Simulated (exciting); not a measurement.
**Electron–core-hole interaction in the Ca L₂,₃ spectrum of CaO (Lime)**

How far do the exchange and direct terms reshape the Ca L₂,₃ edge of CaO (Lime)?

Method: X-ray absorption, core-level Bethe-Salpeter equation, exchange and statically screened direct term, Tamm-Dancoff, all-electron LAPW+lo LDA, spinor conduction states, in exciting sodium.

## (1) The starting structure

The structure is cubic, space group Fm-3m (No. 225). The conventional cell has a = 4.813 Å, b = 4.813 Å, c = 4.813 Å, α = 90.00°, β = 90.00°, γ = 90.00°. Ca has 6 O at 2.41 Å nearest. Nearest to O lie 6 Ca at 2.41 Å. Farther neighbours and most contacts between anions are not listed.

Coordinates:

```cif
data_structure
_symmetry_space_group_name_H-M 'P 1'
_symmetry_Int_Tables_number 1
_cell_length_a 3.4033
_cell_length_b 3.4033
_cell_length_c 3.4033
_cell_angle_alpha 60.000
_cell_angle_beta 60.000
_cell_angle_gamma 60.000
_cell_volume 27.87
loop_
_atom_site_label
_atom_site_type_symbol
_atom_site_fract_x
_atom_site_fract_y
_atom_site_fract_z
_atom_site_occupancy
Ca1 Ca 0.00000 0.00000 0.00000 1
O2 O 0.50000 0.50000 0.50000 1
```

Differences between curves are given as r.m.s. difference over r.m.s. height.

## (2) Ground state

The species files are the program's own, with muffin-tin radii set in the input.

input.xml reads:

```
<input>
  <title>CaO</title>
  <structure speciespath="." autormt="false" epslat="1.0e-5">
    <crystal>
      <basevect>0.0000000000 4.5476259181 4.5476259181</basevect>
      <basevect>4.5476259181 0.0000000000 4.5476259181</basevect>
      <basevect>4.5476259181 4.5476259181 0.0000000000</basevect>
    </crystal>
    <species speciesfile="Ca.xml" rmt="2.464">
      <atom coord="0.0000000000 0.0000000000 0.0000000000"/>
    </species>
    <species speciesfile="O.xml" rmt="1.947">
      <atom coord="0.5000000000 0.5000000000 0.5000000000"/>
    </species>
  </structure>
  <groundstate do="fromscratch" xctype="LDA_PW" ngridk="4 4 4" rgkmax="7" gmaxvr="14" nempty="8" swidth="0.001" maxscl="100" epsengy="1e-5">
    <spin spinorb="true"/>
  </groundstate>
</input>
```

Run with:

```
$ OMP_NUM_THREADS=1 mpirun -n 8 exciting
```

Log:

```text
EXCITING SODIUM started
********************************************************************************
* Ground-state run starting from atomic densities                              *
********************************************************************************
+ Starting initialization                                                      +
 Lattice vectors (cartesian) :
      0.0000000000      4.5476259181      4.5476259181
      4.5476259181      0.0000000000      4.5476259181
      4.5476259181      4.5476259181      0.0000000000
 Reciprocal lattice vectors (cartesian) :
     -0.6908203775      0.6908203775      0.6908203775
      0.6908203775     -0.6908203775      0.6908203775
      0.6908203775      0.6908203775     -0.6908203775
 Unit cell volume                           :     188.0980072601
 Brillouin zone volume                      :       1.3187285557
 Species :    1 (Ca)
     parameters loaded from                 :    Ca.xml
     name                                   :    calcium
     nuclear charge                         :     -20.00000000
     electronic charge                      :      20.00000000
     atomic mass                            :   73057.72470000
     muffin-tin radius                      :       2.46400000
     # of radial points in muffin-tin       :     350
     atomic positions (lattice) :
       1 :   0.00000000  0.00000000  0.00000000
 Species :    2 (O)
     parameters loaded from                 :    O.xml
     name                                   :    oxygen
     nuclear charge                         :      -8.00000000
     electronic charge                      :       8.00000000
     atomic mass                            :   29165.12203000
     muffin-tin radius                      :       1.94700000
     # of radial points in muffin-tin       :     250
     atomic positions (lattice) :
       1 :   0.50000000  0.50000000  0.50000000
 Total number of atoms per unit cell        :       2
 Spin treatment                             :    spin-polarised
 Spin-orbit coupling is included
 Global magnetic field (cartesian) :        0.00000000   0.00000000   0.00000000
 non-collinear magnetisation
 Number of Bravais lattice symmetries       :      48
 Number of crystal symmetries               :      48
 k-point grid                               :       4    4    4
 Total number of k-points                   :       8
 k-point set is reduced with crystal symmetries
 R^MT_min * |G+k|_max (rgkmax)              :       7.00000000
 Species with R^MT_min                      :       2 (O)
 Maximum |G+k| for APW functions            :       3.59527478
 Maximum |G| for potential and density      :      14.00000000
 G-vector grid sizes                        :      30    30    30
 Total number of G-vectors                  :    8657
 Maximum angular momentum used for
     APW functions                          :       8
     computing H and O matrix elements      :       8
     potential and density                  :       8
     inner part of muffin-tin               :       2
 Total nuclear charge                       :     -28.00000000
 Total electronic charge                    :      28.00000000
 Total core charge                          :      12.00000000
 Total valence charge                       :      16.00000000
 Number of empty states                     :       8
 Total number of valence states             :      34
 Maximum Hamiltonian size                   :     181
 Maximum number of plane-waves              :     169
 Total number of local-orbitals             :      12
 Exchange-correlation type                  :       3
     Perdew-Wang, Phys. Rev. B 45, 13244 (1992)
 Smearing scheme                            :    Gaussian
 Smearing width                             :       0.00100000
 Using multisecant Broyden potential mixing
+ Ending initialization                                                        +
********************************************************************************
* Groundstate module started                                                   *
********************************************************************************
 Output level for this task is set to normal
+ Self-consistent loop started                                                 +
 Density and potential initialised from atomic data
+ SCF iteration number :    1                                                  +
 Total energy                               :      -755.70853214
 _______________________________________________________________
 Fermi energy                               :         0.00936434
 Kinetic energy                             :       757.61333571
 Coulomb energy                             :     -1470.35308264
 Exchange energy                            :       -40.78186723
 Correlation energy                         :        -2.18691798
 No external B-field energy in total energy
 DOS at Fermi energy (states/Ha/cell)       :         0.00000000
 Electron charges :
     core                                   :        12.00000000
     core leakage                           :         0.00000001
     valence                                :        16.00000000
     interstitial                           :         1.30614202
     charge in muffin-tin spheres :
                  atom     1    Ca          :        18.16582255
                  atom     2     O          :         8.52803543
     total charge in muffin-tins            :        26.69385798
     total charge                           :        28.00000000
 Moments :
     interstitial                 :    -0.00000000    -0.00000000     0.00000000
     moment in muffin-tin spheres :
         atom     1    Ca         :    -0.00000000    -0.00000000    -0.00000000
         atom     2     O         :    -0.00000000    -0.00000000     0.00000000
     total moment in muffin-tins  :    -0.00000000    -0.00000000    -0.00000000
     total moment                 :    -0.00000000    -0.00000000     0.00000000
 Estimated fundamental gap                  :         0.23374215
        valence-band maximum at    1      0.0000  0.0000  0.0000
     conduction-band minimum at    7      0.5000  0.5000  0.0000
[... further iterations ...]
| Convergence targets achieved. Performing final SCF iteration                 +
 Total energy                               :      -753.74372352
 _______________________________________________________________
 Fermi energy                               :         0.11791164
 Kinetic energy                             :       758.08020715
 Coulomb energy                             :     -1469.15225894
 Exchange energy                            :       -40.49736802
 Correlation energy                         :        -2.17430371
 No external B-field energy in total energy
 DOS at Fermi energy (states/Ha/cell)       :         0.00000000
 Electron charges :
     core                                   :        12.00000000
     core leakage                           :         0.00000001
     valence                                :        16.00000000
     interstitial                           :         1.61302744
     charge in muffin-tin spheres :
                  atom     1    Ca          :        18.38372246
                  atom     2     O          :         8.00325010
     total charge in muffin-tins            :        26.38697256
     total charge                           :        28.00000000
 Moments :
     interstitial                 :     0.00000000     0.00000000    -0.00000000
     moment in muffin-tin spheres :
         atom     1    Ca         :    -0.00000000     0.00000000    -0.00000000
         atom     2     O         :    -0.00000000     0.00000000     0.00000000
     total moment in muffin-tins  :    -0.00000000     0.00000000    -0.00000000
     total moment                 :    -0.00000000     0.00000000    -0.00000000
 Estimated fundamental gap                  :         0.12782205
        valence-band maximum at    1      0.0000  0.0000  0.0000
     conduction-band minimum at    7      0.5000  0.5000  0.0000
+ Self-consistent loop stopped                                                 +
 STATE.OUT is written
********************************************************************************
* Groundstate module stopped                                                   *
********************************************************************************
 Total time spent (seconds)                 :        22.53
- CAUTION! Warnings have been written in file WARNING.OUT !                    -
| EXCITING SODIUM stopped                                                      =
```

It took 24 s on 8 MPI ranks of Arm Neoverse V2, shared host.

The warnings file holds hints only, no warning.

The mesh shows a gap of 3.48 eV. Core levels (Dirac, from the valence top):

```
atom  level  energy (eV)
  Ca  1s1/2      -3927.5
  Ca  2s1/2       -402.9
  Ca  2p1/2       -326.9
  Ca  2p3/2       -323.2
   O  1s1/2       -499.4
```

## (3) A richer basis for the empty states

Each species file gets more local orbitals, built from u and its energy derivative at 0.15 Ha and u at 0.9 Ha.

input.xml is that of step 2.

SPECIES.xml, added lines reads:

```
<lo l="L">  <!-- L = 0, 1, 2 -->
  <wf matchingOrder="0" trialEnergy="0.1500" searchE="false"/>
  <wf matchingOrder="1" trialEnergy="0.1500" searchE="false"/>
  <wf matchingOrder="0" trialEnergy="0.9000" searchE="false"/>
</lo>
```

Run with:

```
$ OMP_NUM_THREADS=1 mpirun -n 8 exciting
```

Log:

```text
EXCITING SODIUM started
********************************************************************************
* Ground-state run starting from atomic densities                              *
********************************************************************************
+ Starting initialization                                                      +
[... lattice and species ...]
 Spin treatment                             :    spin-polarised
 Spin-orbit coupling is included
[...]
+ Self-consistent loop stopped                                                 +
 STATE.OUT is written
********************************************************************************
* Groundstate module stopped                                                   *
********************************************************************************
 Total time spent (seconds)                 :        23.71
- CAUTION! Warnings have been written in file WARNING.OUT !                    -
| EXCITING SODIUM stopped                                                      =
[key lines of the parts left out:]
Total energy                               :      -753.74485745
Fermi energy                               :         0.11874360
```

The job ended after 26 s (8 MPI ranks).

Against the first ground state the total energy moves by -15 meV an atom and the gap by -0.01 eV.

(Part 1 of 3 ends here.)

[Banner, clock and machine lines of the logs are left out without a mark of their own.]

[Logs are printed without paths, hosts, clocks, repeated set-up lines and the standing remarks that a program may print on its own settings, such as how far it seeks lower states.]

[Hosts, paths, dates, database ids (printed as entryN), source tags and the programs' standing remarks are cut or masked in the printed files.]
